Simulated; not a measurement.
# TaN (P-6m2): phonon inputs changed, part 3 of 3

Which inputs matter for the phonons of TaN (P-6m2), and which break the run?

DFT r2SCAN, scalar-relativistic, plane waves, PAW.

So far, highest frequency on the path or at a solved wavevector (cm⁻¹): step 3 (response at finite wavevector) 635.

## (7) Test: listed wavevectors

The change under test: listed wavevectors. Wavevectors can be solved one by one, with no interpolation. Against the base run the input also has a 15×15×16 k mesh.

Contents of input.yaml:

```yaml
crystal:
  lattice:
    - [2.9360779998, 0.0, 0.0]
    - [-1.4680389999, 2.5427181353, 0.0]
    - [0.0, 0.0, 2.8845931663]
  atoms:
    - { symbol: Ta, position: [0.3333333333, 0.6666666667, 0.5] }
    - { symbol: "N", position: [0.0, 0.0, 0.0] }
kpoints:
  mp_grid: { grid: [15, 15, 16] }
hamiltonian:
  xc: r2scan
scf:
  occupations: { method: methfessel_paxton, width: 0.15 }
output:
  eigenvalues: true
phonons:
  method: dfpt
  qpoints: [[0.5, 0, 0], [0.5, 0.5, 0], [0.25, 0, 0]]
```

On the command line:

```sh
$ dft run input.yaml --threads 4 --pin off --max-ram 7168MiB --backend cpu --events-out ev --progress --plain --runs-dir out
```

Numbers of over 12 decimals in the logs are rounded to 6 here.

Output:

```text
Warning: the 15x15x16 k mesh does not hold 3 of the 3 requested q, among them q = (0.5, 0, 0) of phonons.qpoints (the mesh's divisions times q: (7.5, 0, 0)), which it misses, and the deck smears. If the converged state has partly filled bands (fractional occupations, or a band filled at one k or k + q and empty at another: a metal; a gapped crystal whose smearing reaches a band edge, as Fermi-Dirac does for a gap under about twenty widths; or one whose k mesh leaves the Fermi level beyond a band edge at some k + q) the run will refuse this, after the SCF or at the pair pass of the first q whose k + q partners show such bands. [rest of the remark cut]
Warning: the 15x15x16 k mesh does not hold 3 of the 3 requested q, among them q = (0.5, 0, 0) of phonons.qpoints (the mesh's divisions times q: (7.5, 0, 0)), which it misses. Where each spin channel of the converged state fills one whole number of bands, its own, at every k and k + q (a gapped crystal under scf.occupations.method: fixed, without spin polarisation, is such a state), the run solves such a q all the sam [...]
Engine: dft, aarch64-unknown-linux-gnu
Pseudopotentials: kind: paw
Pseudopotential: Ta, paw, valence charge 13, recommended cutoff 500 eV (meta_gga), Ta.paw
Pseudopotential: N, paw, valence charge 5, recommended cutoff 500 eV (meta_gga), N.paw
Functional definition: r2SCAN
  parameter k0 = 0.174
  parameter k1 = 0.065
  parameter a1 = 4.9479
  exchange = r2scan_x(k0 = k0, k1 = k1, a1 = a1)
  correlation = r2scan_c
Crystal: 2 atoms, lattice volume = 21.535 Å³
Basis set: ecut = 500 eV (smoothed over ±3.0 %; plane waves to 520.2 eV, density to 2080.8 eV), 599 PW (Γ), exchange–correlation on 120×120×120 points (125 copies of the dense FFT grid, shifted against one another)
Bands: 13, of which v1, the nominal top of the filled ones, is band 9 counted from 1 (8 counted from 0)
Symmetry: 12 space group operations
k-points: 968 of 3600 (irreducible under 2 space group operations, time reversal used)
Non-local potential: Ta, projectors of the file, l = 0: 3, l = 1: 2, l = 2: 2, l = 3: 1
Non-local potential: N, projectors of the file, l = 0: 2, l = 1: 2, l = 2: 1
PAW form: soft (Blöchl's): semilocal exchange-correlation on the pseudo side does not see the compensation charge
PAW frozen core: Ta, regenerated for the run's functional (the file was generated under x = pbe(κ = 0.804, μ = 0.219515), c = pbe(β = 0.066725))
PAW frozen core: N, regenerated for the run's functional (the file was generated under x = pbe(κ = 0.804, μ = 0.219515), c = pbe(β = 0.066725))
PAW one-centre angular grid: Ta, 590 points (default); XC on 160 Gauss nodes
PAW one-centre angular grid: N, 302 points (default); XC on 160 Gauss nodes
[...]
SCF iter   7: F=—  HF=-10331.804217 eV  |F-HF|=—  |Δ(HF+E_count)|=   1.52e-6  S|Δr|=    0.00e0  Δρ=1.54e-5  dr2=5.32e-8  dr2_τ=3.75e-9  ethr=5.54e-9  ⟨swp⟩=2.5  Hψ=16874  notcnv=0
SCF iter   8: F=—  HF=-10331.804217 eV  |F-HF|=—  |Δ(HF+E_count)|=   2.20e-9  S|Δr|=    0.00e0  Δρ=2.75e-6  dr2=1.72e-9  dr2_τ=9.89e-11  ethr=2.95e-10  ⟨swp⟩=2.2  Hψ=16563  notcnv=0
SCF iter   9: F=—  HF=-10331.804217 eV  |F-HF|=—  |Δ(HF+E_count)|=  4.73e-11  S|Δr|=    0.00e0  Δρ=7.57e-7  dr2=1.24e-10  dr2_τ=6.92e-12  ethr=9.53e-12  ⟨swp⟩=2.5  Hψ=18508  notcnv=0
SCF iter  10: F=-10331.804217 eV  HF=-10331.804217 eV  |F-HF|=1.82e-12  |Δ(HF+E_count)|=  2.00e-11  S|Δr|=    0.00e0  Δρ=1.89e-8  dr2=4.53e-14  dr2_τ=1.55e-14  ethr=1.00e-12  ⟨swp⟩=4.8  Hψ=60798  notcnv=0
SCF 1 converged in 10 iterations: F = -10331.804217 eV  dr2 = 4.53e-14
[...]
DFPT response loops at Γ: preconditioner auto → Kerker (q_TF=auto, 2.648 Å⁻¹) (partly filled bands, converged f_vac=0.000); β = 1.00, the filter's whole step (`scf.mixing.beta` (0.50) is not read by the response loops under this deck's `scf.mixing.preconditioner`; to damp them name `kerker` or `kerker_dos`, under which they read `scf.mixing.beta`, and type it under 1.00, their step now; both keys bind the ground state too); Broyden in place of MSR1
Step failed. What follows is not a result of the run: it is the report of the last solve that finished, which converged after 10 SCF iterations.
Free energy (F): -10331.804217 eV
Harris-Foulkes:  -10331.804217 eV  (|F-HF|=1.82e-12)
Internal energy: -10331.804164 eV  (E = F + TS)
E sigma→0 (E₀):  -10331.804204 eV
Entropy (-TS):   -0.000053 eV (-0.027 meV/atom)
Fermi energy:    20.255240 eV
--- Per-component energies (eV) ---
  E_band       = -67.986980
  E_kinetic    = 501.387958
  E_local      = -603.177720  (includes V_loc(G=0)·N_el)
  E_nonlocal   = 59.441421
  E_hartree    = 203.849290
  E_xc         = -265.848576
  E_vxc        = -308.556222  (∫ρ·V_xc dr)
  E_paw        = -8552.172297  (= ΣΔE_a)
  E_vpaw       = -140.607040  (= ΣTr[D̂ρ^β])
  E_aug_tail   = 0.000062  (compensation charges beyond the density's cutoff)
  E_vtau       = 15.825983  (kinetic-family band-sum trace: ∫τ·v_τ [+ j·A + Jᵃ·Aᵃ] dr)
  E_ewald      = -1674.498456
  E_core_change = -0.785845  (= ΣΔE_core)
  E_smearing   = -0.000053  (= −TS)
  E_closure    = -0.000000  (closes the sum)
  Σ components = -10331.804217   (vs F -10331.804217, Δ=0.00e0)
--- Band table (eV; the first three rows and the last of 968) ---
  k-point 0: bands = [... 5 lower, 15.4047, 15.4047, 15.8332, 17.0581, 22.7004, 23.9578, 23.9578, 24.4765]
  k-point 1: bands = [... 5 lower, 15.4379, 15.4379, 15.4637, 17.3746, 22.8511, 23.3634, 23.3634, 24.9263]
  k-point 2: bands = [... 5 lower, 14.7098, 15.5334, 15.5334, 18.0177, 22.5447, 22.5447, 23.2614, 25.3073]
  k-point 967: bands = [... 5 lower, 12.2976, 14.7309, 15.4227, 18.5484, 21.5333, 22.8054, 25.1118, 27.0559]
End of that report.
Error: the 15x15x16 k mesh cannot serve 3 of the 3 requested q, among them q = (0.5, 0, 0) of phonons.qpoints (the mesh's divisions times q: (7.5, 0, 0)), which it misses, and this state has partly filled bands (fractional occupations, or a band filled at one k or k + q and empty at another: a metal; a gapped crystal whose smearing reaches a band edge, as Fermi-Dirac does for a gap under about twenty widths; or one w [...]
```

The job ended after 18 s (4 threads of Arm Neoverse V2, shared host; peak memory 1.3 GiB).

The run ended with an error after its SCF cycle had converged; no result of it is taken.

The program's message: “the 15x15x16 k mesh cannot serve 3 of the 3 requested q, among them q = (0.5, 0, 0) of phonons.qpoints (the mesh's divisions times q: (7.5, 0, 0)), which it misses, and this state has partly filled ba …”

## (8) Results

```json
{
  "highest optical mode at the zone centre (no LO-TO term), base": "548 cm⁻¹",
  "lowest optical zone-centre mode, base": "531 cm⁻¹"
}
```

What this shows: With a typed displacement of 0.3 Å the run was stopped at its time limit after 60 s, which says nothing on the setting. With shifted k mesh the run was stopped at its time limit after 177 s, which says nothing on the setting. With a typed displacement of 0.0005 Å the run was stopped at its time limit after 224 s, which says nothing on the setting. With listed wavevectors the run ended with an error. The q mesh stands for a supercell only 5.8 Å across, so branches between the solved wavevectors are rough. With no gap, or one that is small against the smearing, the frequencies hang on the k mesh and the smearing, most of all near Kohn anomalies. Spin-orbit coupling is left out, which can matter for the heavy elements here. A phonon run warned that its eigensolver left some bands unconverged in a pass. These are harmonic frequencies at zero temperature: anharmonic shifts, linewidths and thermal expansion are left out.

[Logs are printed without paths, hosts, clocks, repeated set-up lines and the standing remarks that a program may print on its own settings, such as how far it seeks lower states.]

[Hosts, paths, dates, database ids (printed as entryN), source tags and the programs' standing remarks are cut or masked in the printed files.]
